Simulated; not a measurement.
# K2TiF6 (P-3m1): H_F, q = 0, part 2 of 2

One charge state (0) of a hydrogen on a lattice site in K2TiF6 (P-3m1), run in a cell of 54 host atoms with 1 F taken out and 1 H put in.

Plane-wave PAW DFT, PBEsol; relaxation and single points of a defect supercell.

So far: Set-up; Geometry, PBEsol.

## (3) Single point on the relaxed structure

Level of this step: plane-wave PAW DFT, PBEsol; single point of a neutral defect supercell on the structure relaxed with PBEsol.

The relaxed structure is kept and the sampling changed to a 2×2×2 shifted mesh. This run also reports how far each state near the gap is spread.

The sampling is now a 2×2×2 shifted mesh.

q0.point/input.yaml

```yaml
crystal:
  checkpoint: "../q0.relax.run"
  host: checkpoint
basis:
  ecutwfc: 420
  xc_grid: 2
hamiltonian:
  xc: pbesol
kpoints:
  mp_grid: { grid: [2, 2, 2], shift: [0.5, 0.5, 0.5] }
scf:
  occupations: { method: fermi_dirac, width: 0.01 }
  max_iter: 60
output:
  forces: true
  eigenvalues: true
  charged_corrections:
    epsilon: [2.35, 2.35, 2.3]
    static_epsilon: [9.46, 9.46, 10.69]
    defect_position: [0.666667, 0.490405, 0.387277]
  eigenstates: { localisation: true }
  populations: true
  band_densities: [{ bands: [v1, v1] }, { bands: [c1, c1] }]
  write_density: true
  write_potential: true
  volumetric_format: npy
  elf: true
checkpoint:
  read: "../q0.relax.run"
  write: "../q0.point.run"
  compress: false
  write_wavefunctions: false
  write_every: 100000
```

Run with:

```console
$ dft run input.yaml --threads 4 --pin off --max-ram 7536MiB --backend cpu --events-out ev --progress --plain --runs-dir out
```

Numbers of over 12 decimals in the logs are rounded to 6 here.

Log:

```text
[...]
crystal.checkpoint: the structure is that of <dir>, a `relax` run, at its step 6: its result, under pbesol at a charge of 0 e; 54 atoms read, 0 with a starting moment; crystal.structure_sha256 for this input is
[...]
Crystal: 54 atoms, lattice volume = 785.695 Å³
Basis set: ecut = 420 eV, 15427 PW (Γ), exchange–correlation on 144×144×128 points (8 copies of the dense FFT grid, shifted against one another)
Bands: 267, of which v1, the nominal top of the filled ones, is band 213 counted from 1 (212 counted from 0)
Symmetry: 1 space group operations
[...]
k-points: 4 of 8 (time reversal used)
[...]
SCF iter   4: F=-61140.984076 eV  HF=-61140.984076 eV  |F-HF|=4.41e-9  |Δ(HF+E_count)|=   1.76e-7  Δρ=1.97e-6  dr2=3.99e-8  ethr=2.35e-11  ⟨swp⟩=9.0  Hψ=6173  notcnv=0
SCF 1 converged in 4 iterations: F = -61140.984076 eV  dr2 = 3.99e-8
[...]
SCF converged after 4 iterations
Free energy (F): -61140.984076 eV
[...]
Internal energy: -61140.984076 eV  (E = F + TS)
E sigma→0 (E₀):  -61140.984076 eV
Fermi energy:    5.151782 eV
[...]
--- Forces (eV/Å), atoms counted from 1 ---
  atom   1  K     -0.00149189     0.00194260    -0.00409833
  atom   2  K     -0.00167941    -0.00049098    -0.00085051
  [... 3 atoms left out ...]
  atom   6  K     -0.00137371     0.00234603    -0.00393980
  [... 5 atoms left out ...]
  atom  12  F     -0.00010750    -0.00144761     0.00312305
  [... 2 atoms left out ...]
  atom  15  H      0.00031602    -0.00471572     0.00877040
  [... 1 atom left out ...]
  atom  17  F      0.00167756    -0.00139911     0.00128677
  [... 5 atoms left out ...]
  atom  23  F      0.01044373     0.00882641    -0.00251401
  [... 12 atoms left out ...]
  atom  36  Ti    -0.00102857     0.00009463     0.01344415
  [... 11 atoms left out ...]
  atom  48  F     -0.00461370    -0.01186274    -0.00185168
  [... 1 atom left out ...]
  atom  50  F      0.00811316     0.01047472    -0.00000959
  [... 4 atoms left out ...]
  max |Σ_I F_I| component: 4.22e-5 eV/Å
--- Band table (eV) ---
[...]
[... further k-points left out ...]
--- Löwdin populations: 54 sites ---
  site symbol       q [e]
     0      K      8.1833
     1      K      8.1830
  [... 3 atoms left out ...]
     5      K      8.1819
  [... 5 atoms left out ...]
    11      F      7.4916
  [... 2 atoms left out ...]
    14      H      1.3592
  [... 1 atom left out ...]
    16      F      7.4911
  [... 5 atoms left out ...]
    22      F      7.4944
  [... 12 atoms left out ...]
    35     Ti     10.5738
  [... 11 atoms left out ...]
    47      F      7.4854
  [... 1 atom left out ...]
    49      F      7.4852
  [... 4 atoms left out ...]
  spilling = 0.002993 (of n_electrons = 426.000000)
--- Band densities, each state counted as filled ---
  window                                       electrons  max residual (eV)  cut levels
  bands: [v1, v1]                               2.000000             2.5e-9           0
  bands: [c1, c1]                               2.000000             1.7e-4           0
```

Run time: 47 s. Hardware: 4 threads of Arm Neoverse V2, shared host; peak memory 3.8 GiB; 3.1 min of CPU time.

Reading the cycles: dr2 is the Hartree energy of the density residual (eV), the measure of convergence; HF is the Harris–Foulkes estimate of the energy, which meets the free energy F at convergence.

Under PBEsol at a 2×2×2 shifted mesh the largest force component on this structure is 0.02 eV/Å.

From eigenstates.tsv, first k-point; energies on the run's zero. The participation number counts the atoms that a state is spread over, of 54; bands count from 0.

```
spin  band  energy (eV)  occupation  participation  largest share on  share
both   207        1.446        2.00           27.9               F53   0.07
both   208        1.457        2.00           29.4               F51   0.05
both   209        1.494        2.00           24.1               F42   0.09
both   210        1.501        2.00           28.6               F23   0.06
both   211        1.511        2.00           27.0               F25   0.06
both   212        3.752        2.00            2.2               H15   0.66
both   213        6.562        0.00            7.0               Ti8   0.22
both   214        6.564        0.00            7.7               Ti8   0.20
both   215        6.567        0.00            6.2               Ti9   0.24
both   216        6.580        0.00            6.6              Ti34   0.26
both   217        6.582        0.00            6.4              Ti34   0.28
```

Under PBEsol at the first k-point of a 2×2×2 shifted mesh, the highest filled state is spread over 2 of 54 atoms, and the lowest empty one, 2.81 eV above it, is spread over 7 of 54 atoms.

Valence electrons by atom (Löwdin), nearest atoms first, with the excess over far atoms of the same element, which can also hold differences between inequivalent host sites (the log counts sites from 0):

```
atom  distance from the centre (Å)  electrons  excess
 H15                          0.11      1.359       -
Ti36                          1.89     10.574   0.115
 F50                          2.53      7.485  -0.011
 F48                          2.54      7.485  -0.011
 F17                          2.66      7.491  -0.005
 F12                          2.67      7.492  -0.004
  K6                          2.82      8.182   0.006
  K1                          2.87      8.183   0.008
```

Smooth density of the highest filled band in the bc plane at fractional x = 0.667, through the centre, with atoms of K and Ti and H and F within 0.45 Å of it.

Ten steps, logarithmic in the rise over the least value, from '_' (0.0 Å⁻³) to '@' (1.2 Å⁻³), each cell a mean:
```
________________________________________________________
________________________________________________________
________________________________________________________
________________________________________________________
________________________________________________________
________________________________________________________
______..________________________________________________
____..----..____________________________________________
____::++**++==..________________________________________
____..--++##++..::..____________________________________
________..==::--**==--..__......________________________
______________==****++::--==--::..______________________
______________..==++==++****++==::..____________________
________________::::==**%%%%##++--::____________________
__________________..==**%%@@%%**==::____________________
__________________..--++##%%##++--..____________________
____________________::--==++++--::..____________________
____________________....::::::::..______________________
__________________________....__________________________
________________________________________________________
________________________________________________________
________________________________________________________
________________________________________________________
________________________________________________________
```
Columns run along b (9.9 Å), rows up along c (9.3 Å). Atoms in or near the plane, at fractional coordinates: K at (0.00, 0.35), K at (0.67, 0.15), Ti at (0.33, 0.00), H at (0.48, 0.39), F at (0.18, 0.11), K at (0.00, 0.85), K at (0.67, 0.65), Ti at (0.33, 0.50), F at (0.49, 0.89), F at (0.17, 0.61).

Smooth density of the lowest empty band in the bc plane at fractional x = 0.667, through the centre, with atoms of K and Ti and H and F within 0.45 Å of it.

Ten steps, logarithmic in the rise over the least value, from '_' (0.00 Å⁻³) to '@' (0.24 Å⁻³), each cell a mean:
```
____________--++%%@@%%++::______________________________
____________..::**@@##--__..--::________________________
______________..==++++::..--==..________________________
________________..::::__..--::__________________________
__________________________....__________________________
________________________________________________________
________________________________________________________
________________________________________________________
__________________..____________________________________
________________::--..__________________________________
________________::==::..________________________________
______________::--====--..______________________________
______________::--==--..________________________________
________________..==--__________________________________
__________________....__________________________________
________________________________________________________
________________________________________________________
________________________________________________________
________________________________________________________
________..::..____....__________________________________
________::==::..--==--..________________________________
______..==--__::++##**--________________________________
______..::..__..##@@%%==::..____________________________
____________--**%%@@@@##==..____________________________
```
Columns run along b (9.9 Å), rows up along c (9.3 Å). Atoms in or near the plane, at fractional coordinates: K at (0.00, 0.35), K at (0.67, 0.15), Ti at (0.33, 0.00), H at (0.48, 0.39), F at (0.18, 0.11), K at (0.00, 0.85), K at (0.67, 0.65), Ti at (0.33, 0.50), F at (0.49, 0.89), F at (0.17, 0.61).

Electrostatic potential energy in the bc plane at fractional x = 0.667, through the centre, with atoms of K and Ti and H and F within 0.45 Å of it. With pseudopotentials it is smooth inside the atoms' cores, unlike the true potential.

Ten even steps from '0' (-40 eV) to '9' (10 eV), each cell a mean:
```
8899997410137789999999999988
4589998642365115999999999874
0158999877783003999999999740
0048999999996226999999999720
0268999999999889999999999841
5689999999999999987789999876
8999999999999999853358999998
9998558999999998620026899999
9994004888899998610026899999
9994003764578999741247999999
9998546521247999876688999999
9999987310037999999999999999
8899997410137999999999999988
3579998643467579999999999864
0158999877786149999999999730
0058999999998689999999999720
1368999999999999999999999841
5789999999999999987789999876
8999999999999999853358999998
9999658999999998620026899999
9996103888899998610016899999
9995002765578999741147999999
9998536521147999876678999999
9999997310026899999999999999
```
Columns run along b (9.9 Å; values clipped at the 3rd and 97th percentile), rows up along c (9.3 Å). Atoms in or near the plane, at fractional coordinates: K at (0.00, 0.35), K at (0.67, 0.15), Ti at (0.33, 0.00), H at (0.48, 0.39), F at (0.18, 0.11), K at (0.00, 0.85), K at (0.67, 0.65), Ti at (0.33, 0.50), F at (0.49, 0.89), F at (0.17, 0.61).

From the caveats of place-levels on the PBEsol run of this state at a 2×2×2 shifted mesh, each cut to its opening words:

- charge 0: its displacements don't fall off away from the defect: farther atoms stand 0.02 Å off the host's places

## (4) Summary of results

| Quantity | Value |
| --- | --- |
| charge | 0 |
| total moment | none, the run has no spin polarisation |
| energy gained in the first finished relaxation of this state as set up | 0.68 eV, from the randomly displaced start |
| largest displacement from the ideal sites | 0.11 Å |
| neighbours of H15 | Ti 1.79, F 2.51, F 2.51, F 2.56, F 2.57, K 2.87, K 2.90, K 2.90 Å |
| move of H15 off its site | 0.11 Å |
| highest filled state at the first k-point | spread over 2 of 54 atoms |
| lowest empty state at the first k-point | 2.81 eV above it, spread over 7 of 54 atoms |

**Reading.** At charge 0 the cell relaxes by 0.68 eV from its start (a figure that depends in part on that start) in its first finished relaxation; after the last one (PBEsol) atoms stand up to 0.11 Å from the ideal sites; at the first k-point the highest filled state is spread over 2 of 54 atoms and the lowest empty one lies 2.81 eV above it. place-levels (PBEsol) holds charge 0 at 0 μB, and puts (+1/0) at 3.23 eV and (0/−1) at 5.01 eV (with band filling) above the valence top, with a gap of 5.01 eV. The energy fell by 0.683 eV from the randomly displaced start; against the sites as typed, H15 ends farthest off, by 0.11 Å, once the mean shift is taken out. Keep in mind: PBEsol makes the gap too small and tends to spread out bound carriers.

[Logs are printed without paths, hosts, clocks, repeated set-up lines and the standing remarks that a program may print on its own settings, such as how far it seeks lower states.]

[Hosts, paths, dates, database ids (printed as entryN), source tags and the programs' standing remarks are cut or masked in the printed files.]

[A defect's name tells the site on which it was built; relaxed atoms can leave that site.]

[For some hosts the program warned that the k-mesh of the response run may be too coarse for force constants and the static dielectric constant; such warnings are not shown here.]
